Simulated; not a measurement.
# Angle-resolved view of monolayer Al2ZnS4, part 2 of 2

Aim: the bands that angle-resolved photoemission would see on monolayer Al2ZnS4, and the vacuum level.

DFT, PBEsol, plane-wave PAW, default files, scalar-relativistic.

So far, work function, upper face (eV): step 2 (relaxing the atoms) 3.38.

## Step 3: Layer-resolved bands, DOS and potential (continued)

The intensity has structure finer than the step of the table below, so its rows give means over 0.5 eV, whole bins alone (the curve runs from -17.9 to 1.43 eV). Peaks (eV: height): S K-beta -4.47: 100.0, -0.88: 74.0; S K-beta, E along x -2.88: 105; S K-beta, E along y -2.88: 105; S K-beta, E along z -4.08: 108, -0.78: 145; S L2,3 -14.97: 87.9, -13.57: 99.0, -11.78: 82.4.

Shapes are the site's partial DOS without matrix elements, which overweights lines from ligand s bands. Table of intensity by emission energy less the core level's binding energy, zero at the Fermi level; means over each step; 7 of 11 lines; values in % of the unpolarised maximum:

```tsv
emission energy less the core level's binding energy (eV)	S K-beta	S K-beta, E along x	S K-beta, E along y	S K-beta, E along z	S L2,3	Al K-beta	Al K-beta, E along x
-17.5	0.549	0.530	0.530	0.586	2.88	4.19	4.66
-17.0	0.634	0.600	0.600	0.701	4.71	6.49	7.32
-16.5	0.781	0.710	0.710	0.922	10.2	11.8	13.6
-16.0	1.04	0.898	0.898	1.32	27.5	24.9	29.3
-15.5	1.36	1.15	1.15	1.78	57.2	48.3	57.2
-15.0	1.56	1.36	1.36	1.96	84.2	69.1	80.3
-14.5	1.57	1.44	1.44	1.82	75.8	68.9	73.4
-14.0	1.60	1.45	1.45	1.91	71.2	59.8	53.2
-13.5	1.71	1.53	1.53	2.06	90.1	52.3	42.6
-13.0	1.69	1.58	1.58	1.90	41.8	27.5	24.2
-12.5	1.85	1.77	1.77	2.03	39.9	12.3	11.2
-12.0	2.18	2.08	2.08	2.38	72.0	7.45	6.83
-11.5	2.44	2.39	2.39	2.54	52.9	5.42	5.02
-11.0	2.79	2.84	2.84	2.69	12.7	4.40	4.22
-10.5	3.51	3.65	3.65	3.23	5.02	4.14	4.05
-10.0	4.84	5.12	5.12	4.28	3.00	4.50	4.49
-9.5	7.67	8.31	8.31	6.40	2.19	5.94	6.10
-9.0	15.0	16.7	16.7	11.6	2.14	10.8	11.6
-8.5	27.3	30.0	30.0	21.9	3.66	19.3	20.9
-8.0	37.7	38.5	38.5	36.1	6.53	26.8	26.0
-7.5	43.3	44.0	44.0	42.0	7.08	35.5	32.8
-7.0	49.5	53.1	53.1	42.4	4.32	51.5	50.3
-6.5	72.6	77.6	77.6	62.7	5.97	89.5	86.9
-6.0	82.2	86.4	86.4	73.7	8.15	96.7	97.8
-5.5	89.0	91.4	91.4	84.4	10.8	98.6	101
-5.0	96.3	95.9	95.9	97.3	7.02	92.0	92.6
-4.5	99.7	97.5	97.5	104	5.52	80.2	75.8
-4.0	98.5	94.3	94.3	107	6.89	58.1	49.5
-3.5	96.0	95.2	95.2	97.7	6.36	39.1	34.7
-3.0	96.1	102	102	84.1	3.16	27.3	27.7
-2.5	77.2	82.8	82.8	66.1	2.10	16.3	17.9
-2.0	50.6	55.2	55.2	41.3	1.64	7.52	7.87
-1.5	51.8	49.0	49.0	57.5	1.59	5.73	6.08
-1.0	69.3	41.7	41.7	124	3.63	7.50	8.20
-0.5	54.4	30.5	30.5	102	1.95	8.68	8.97
0.0	22.7	17.2	17.2	32.8	1.33	9.72	9.06
0.5	9.65	7.62	7.62	13.4	0.240	3.45	3.19
1.0	5.58	4.52	4.52	7.59	0.168	1.70	1.64
```

Table of broadened DOS, unweighted empty DOS by E, zero at the Fermi level; read off at these points:

E (eV), broadened DOS, unweighted empty DOS (states/eV/cell) and a bar:
```
    -0.93       0.00 
    -0.82       0.00 
    -0.72       0.00 
    -0.62       0.00 
    -0.53       0.01 
    -0.42       0.03 
    -0.33       0.07 #
    -0.23       0.16 #
    -0.12       0.31 ###
    -0.03       0.52 #####
     0.07       0.77 #######
     0.17       1.01 #########
     0.28       1.22 ###########
     0.38       1.42 ############
     0.47       1.64 ##############
     0.57       1.91 #################
     0.68       2.22 ###################
     0.78       2.49 #####################
     0.88       2.61 #######################
     0.97       2.56 ######################
     1.07       2.37 #####################
     1.18       2.14 ###################
     1.27       1.98 #################
     1.38       1.96 #################
     1.48       2.10 ##################
     1.57       2.37 #####################
     1.68       2.71 #######################
     1.77       3.04 ##########################
     1.88       3.31 #############################
     1.98       3.47 ##############################
     2.08       3.47 ##############################
     2.17       3.25 ############################
     2.27       2.84 #########################
     2.38       2.36 ####################
     2.48       2.01 #################
     2.58       1.92 #################
     2.67       2.12 ##################
```

The spectra weight each projected shell by its atomic cross section (Dirac–Hartree–Slater) and angular factor, for unpolarised light with the analyser at 54.7° from the beam. Broadening, on top of any smearing of the DOS itself: a Gaussian of 0.2 eV and a Lorentzian of 0.1 eV plus 0.03 times the binding energy (full widths), Fermi edge at 300 K. Each atom is damped by exp[−depth/(λ cos θ)], θ = 0° from the normal, λ from the universal curve. Curves are cut 10 eV under the photon energy, above any shell that the free atom's threshold puts out of reach, or at the lower edge of the window: 17.9 eV at 100 eV, 17.9 eV at 1486.7 eV, 17.9 eV at 5950 eV and 17.9 eV at 9251.7 eV. A star in tables and legends marks shells that hold the states left over by the projection (1.1 % of the filled ones), a stand-in for orbitals that the files don't project on. Dipole terms alone, which is rough above 3 keV; no background, satellites or final-state effects.

Share of each shell in the spectrum's area (%), by photon energy:

```tsv
shell	100 eV	1486.7 eV	5950 eV	9251.7 eV
S 3s	11.4	30.5	63.2	70.8
S 3p	36.3	22.7	13.5	10.0
Al 3s	1.5	2.8	4.7	5.0
Al 3p	2.4	0.7	0.3	0.2
Zn 4s	0.1	1.2	4.3	5.7
Zn 3d	48.2	42.0	13.8	8.1
```

Cross sections used, in Mb an electron:

```tsv
shell	100 eV	1486.7 eV	5950 eV	9251.7 eV
S 3s	0.12	9.8e-4	3.4e-5	1.0e-5
S 3p	0.13	2.5e-4	2.5e-6	5.0e-7
Al 3s	0.053	3.5e-4	1.0e-5	2.9e-6
Al 3p	0.040	4.0e-5	3.1e-7	5.9e-8
Zn 4s	0.026	4.0e-4	2.2e-5	7.9e-6
Zn 3d	0.78	0.0011	5.4e-6	8.4e-7
```

Regions along c: top from 14.5 to 20.5 Å, middle from 11.0 to 13.0 Å, bottom from 3.5 to 9.5 Å.

States with weight above 0.08 nearest the zero at K of the zone, within the window kept, -8.0 to 3.6 eV (levels that the program groups as degenerate share a row):

```tsv
E (eV)	weight, total	weight, top	weight, middle	weight, bottom
-4.81	1.00	0.06	0.28	0.05
-4.26	1.00	0.45	0.09	0.35
-4.08	1.00	0.12	0.31	0.12
-3.05	1.00	0.01	0.06	0.88
-2.51	1.00	0.06	0.25	0.24
-0.65	1.00	0.01	0.02	0.94
0.88	1.00	0.53	0.19	0.03
2.23	1.00	0.71	0.11	0.01
3.26	1.00	0.31	0.28	0.02
3.37	1.00	0.40	0.24	0.12
```

States with weight above 0.08 nearest the zero at Γ of the zone, within the window kept, -8.0 to 3.6 eV (levels that the program groups as degenerate share a row):

```tsv
E (eV)	weight, total	weight, top	weight, middle	weight, bottom
-3.21	2.00	0.06	0.75	0.01
-2.72	2.00	0.03	0.84	0.02
-1.24	1.00	0.08	0.12	0.65
0.09	1.00	0.85	0.06	0.03
0.17	2.00	0.00	0.01	1.99
1.46	1.00	0.14	0.44	0.06
1.84	1.00	0.04	0.49	0.02
2.56	2.00	1.73	0.17	0.00
2.88	1.00	0.72	0.04	0.00
3.58	1.00	0.02	0.05	0.85
```

States with weight above 0.08 nearest the zero at M of the zone, within the window kept, -8.0 to 3.6 eV (levels that the program groups as degenerate share a row):

```tsv
E (eV)	weight, total	weight, top	weight, middle	weight, bottom
-4.28	1.00	0.55	0.18	0.02
-3.04	1.00	0.05	0.27	0.30
-2.88	1.00	0.03	0.29	0.02
-1.37	1.00	0.00	0.01	0.97
-0.75	1.00	0.01	0.04	0.91
-0.12	1.00	0.84	0.07	0.01
0.43	1.00	0.23	0.41	0.01
1.56	1.00	0.61	0.12	0.03
2.97	1.00	0.28	0.31	0.06
3.58	1.00	0.13	0.25	0.22
```

The largest force component on a free atom is 0.091 eV/Å. The relaxation held a dispersion term that this run leaves out, so the two needn't agree; the term doesn't enter the levels. The work function differs by 0.12 eV from that of the relaxation's coarser mesh, a measure of the mesh error. At the Fermi level the DOS is 0.89 states/eV a cell, and on the broadened curves S 3p holds 43 % of the total there.

## Step 4: Without the dipole correction

Leaving out the dipole correction shows the spurious field between unlike faces.

input.yaml

```yaml
crystal:
  lattice:
    - [3.6961302268, 3.0e-10, 0.0]
    - [-1.8480651137, 3.200942672, 0.0]
    - [0.0, 0.0, 23.9837681794]
  atoms:
    - { symbol: S, position: [0.0, 0.0, 0.6845832175] }
    - { symbol: Al, position: [0.3333333333, 0.6666666667, 0.6467428309] }
    - { symbol: S, position: [0.3333333333, 0.6666666667, 0.5550934079] }
    - { symbol: Al, position: [0.6666666667, 0.3333333333, 0.4967942873] }
    - { symbol: S, position: [0.0, 0.0, 0.4518651455] }
    - { symbol: Zn, position: [0.0, 0.0, 0.344203536] }
    - { symbol: S, position: [0.6666666667, 0.3333333333, 0.3195100999] }
kpoints:
  mp_grid: { grid: [12, 12, 1] }
scf:
  occupations: { method: fermi_dirac, width: 0.02 }
  n_extra_bands: 8
hamiltonian:
  xc: pbesol
  pseudopotentials: { kind: paw }
output:
  forces: true
  write_potential: true
  volumetric_format: []
  dos:
    projected: true
    de: 0.05
    e_range: [-30, 12]
    method: { smearing: { sigma: 0.12, scheme: gaussian } }
```

Run with:

```bash
> dft run input.yaml --threads 2 --pin off --max-ram 4096MiB --backend cpu --events-out ev --progress --plain --runs-dir out
```

It took 13 s on 2 threads of Arm Neoverse V1, shared host; peak memory 0.52 GiB; 24 s of CPU time.

Residual by cycle:

cycle, log10 residual and a bar from the least value:
```
        1        0.2 ############################
        2        0.6 ##############################
        3        0.0 ############################
        4       -0.6 ##########################
        5       -2.0 ####################
        6       -4.0 ############
        7       -2.6 ##################
        8       -2.7 #################
        9       -4.0 ############
       10       -5.7 ######
       11       -5.5 #######
       12       -7.2
```

The run finished; it serves as a test, and its numbers are not taken as the result.

## Step 5: Maps in the surface zone

Analysers record intensity over the zone at fixed energy, so the same weights are taken on a square grid of wave vectors.

input.yaml, the sections that differ from step 4:

```yaml
output:
  forces: true
  write_potential: true
  volumetric_format: []
  eigenstates:
    kpoints:
      - [0.2840907, -0.262041, 0.0]
      - [0.3437499, -0.2918705, 0.0]
      - [0.403409, -0.3217001, 0.0]
      - [0.4630681, -0.3515296, 0.0]
      - [-0.4772728, -0.3813592, 0.0]
      - [-0.4176137, -0.4111887, 0.0]
      # [... 163 more points ...]
      - [-0.0596591, 0.0298296, 0.0]
      - [0.0, 0.0, 0.0]
    e_range: [-3.0, 1.5]
    unfold:
      supercell_matrix: [[1, 0, 0], [0, 1, 0], [0, 0, 1]]
      layers:
        axis: 3
        edges: [0.145932, 0.396446, 0.458133, 0.541867, 0.603554, 0.854068]
efield:
  axis: 3
  dipole_correction: true
# crystal, kpoints, scf, hamiltonian: as in step 4
```

Elapsed: 94 s, on 2 threads; peak memory 0.97 GiB; 3.1 min of CPU time.

A(k, E = -0.30 eV), top over kx and ky. Zero: Fermi level; centre [0, 0, 0]; axes [1, 0, 0], [0, 1, 0].

Ten even steps from '0' (0.001 eV⁻¹) to '9' (0.645 eV⁻¹):
```
0000000000012100000000000
0000000000026200000000000
0000000000039300000000000
0000000000028200000000000
0000000000014100000000000
0110000000012100000000110
0134210000000000000124310
0138831000000000001388310
0013542000000000002453100
0000111000000000001110000
0000000000000000000000000
0000000000011100000000000
0000000000012100000000000
0000000000011100000000000
0000000000000000000000000
0000111000000000001110000
0013542000000000002453100
0138831000000000001388310
0134210000000000000124310
0110000000012100000000110
0000000000014100000000000
0000000000028200000000000
0000000000039300000000000
0000000000026200000000000
0000000000012100000000000
```
Columns: kx (Å⁻¹) from -1.22 to 1.22; rows upwards: ky (Å⁻¹) from -1.22 to 1.22.

A(k, E = -0.80 eV), top over kx and ky. Zero: Fermi level; centre [0, 0, 0]; axes [1, 0, 0], [0, 1, 0].

Values in eV⁻¹, 12 rows by 16 columns, each cell a mean:
```
0.0328 0.0368 0.0201 0.0133 0.0121 0.0117 0.0227 0.0618 0.0618 0.0227 0.0117 0.0121 0.0133 0.0201 0.0368 0.0328
0.0297 0.0253 0.0129 0.0121 0.0138 0.0124 0.0209 0.0617 0.0617 0.0209 0.0124 0.0138 0.0121 0.0129 0.0253 0.0297
0.0366 0.0470 0.0298 0.0181 0.0128 0.0128 0.0250 0.0575 0.0575 0.0250 0.0128 0.0128 0.0181 0.0298 0.0470 0.0366
0.0421 0.0620 0.0680 0.0540 0.0363 0.0274 0.0295 0.0318 0.0318 0.0295 0.0274 0.0363 0.0540 0.0680 0.0620 0.0421
0.0157 0.0228 0.0389 0.0581 0.0477 0.0289 0.0200 0.0205 0.0205 0.0200 0.0289 0.0477 0.0581 0.0389 0.0228 0.0157
0.0130 0.0126 0.0136 0.0254 0.0327 0.0199 0.0227 0.0326 0.0326 0.0227 0.0199 0.0327 0.0254 0.0136 0.0126 0.0130
0.0130 0.0126 0.0136 0.0254 0.0327 0.0199 0.0227 0.0326 0.0326 0.0227 0.0199 0.0327 0.0254 0.0136 0.0126 0.0130
0.0157 0.0228 0.0389 0.0581 0.0477 0.0289 0.0200 0.0205 0.0205 0.0200 0.0289 0.0477 0.0581 0.0389 0.0228 0.0157
0.0421 0.0620 0.0680 0.0540 0.0363 0.0274 0.0295 0.0318 0.0318 0.0295 0.0274 0.0363 0.0540 0.0680 0.0620 0.0421
0.0366 0.0470 0.0298 0.0181 0.0128 0.0128 0.0250 0.0575 0.0575 0.0250 0.0128 0.0128 0.0181 0.0298 0.0470 0.0366
0.0297 0.0253 0.0129 0.0121 0.0138 0.0124 0.0209 0.0617 0.0617 0.0209 0.0124 0.0138 0.0121 0.0129 0.0253 0.0297
0.0328 0.0368 0.0201 0.0133 0.0121 0.0117 0.0227 0.0618 0.0618 0.0227 0.0117 0.0121 0.0133 0.0201 0.0368 0.0328
```
Columns: kx (Å⁻¹) from -1.22 to 1.22; rows upwards: ky (Å⁻¹) from -1.22 to 1.22.

In the map at -0.30 eV the intensity peaks 1.01 Å⁻¹ from the map's centre (the map runs past the first zone), and 8 % of the points pass 30 % of that peak; the grid step of 0.10 Å⁻¹ is coarse against sharp contours.

## Step 6: Outcome

* work function: 3.26 eV (other face 6.62 eV)

The Fermi level of monolayer Al2ZnS4 lies 3.26 eV (other face 6.62 eV) below the vacuum. At 1486.7 eV the valence spectrum has its highest listed peak within 13 eV at 6.0 eV (Zn 3d). The shell named is the one with most of the intensity, cross sections included, not always the one with most states there. In the main run, from 1486.7 eV towards hard X-rays the S 3s share grows by 40 points, as its cross section falls more slowly with photon energy than those of the shells it gains on. The structure comes from a computed Materials Project entry, not from a measurement. The in-plane lattice is the parent's, not this functional's own. Semilocal functionals put filled localised shells such as Zn 3d too near the top of the filled states. Small or evenly spaced maxima in the DOS and spectra can be ripples of the k-mesh.

[Logs are printed without paths, hosts, clocks, repeated set-up lines and the standing remarks that a program may print on its own settings, such as how far it seeks lower states.]

[Hosts, paths, dates, database ids (printed as entryN), source tags and the programs' standing remarks are cut or masked in the printed files.]

[Maps of the electrostatic potential energy from the program leave out the sawtooth potential of an applied field or a dipole correction, so their vacuum need not be flat; work functions include it.]
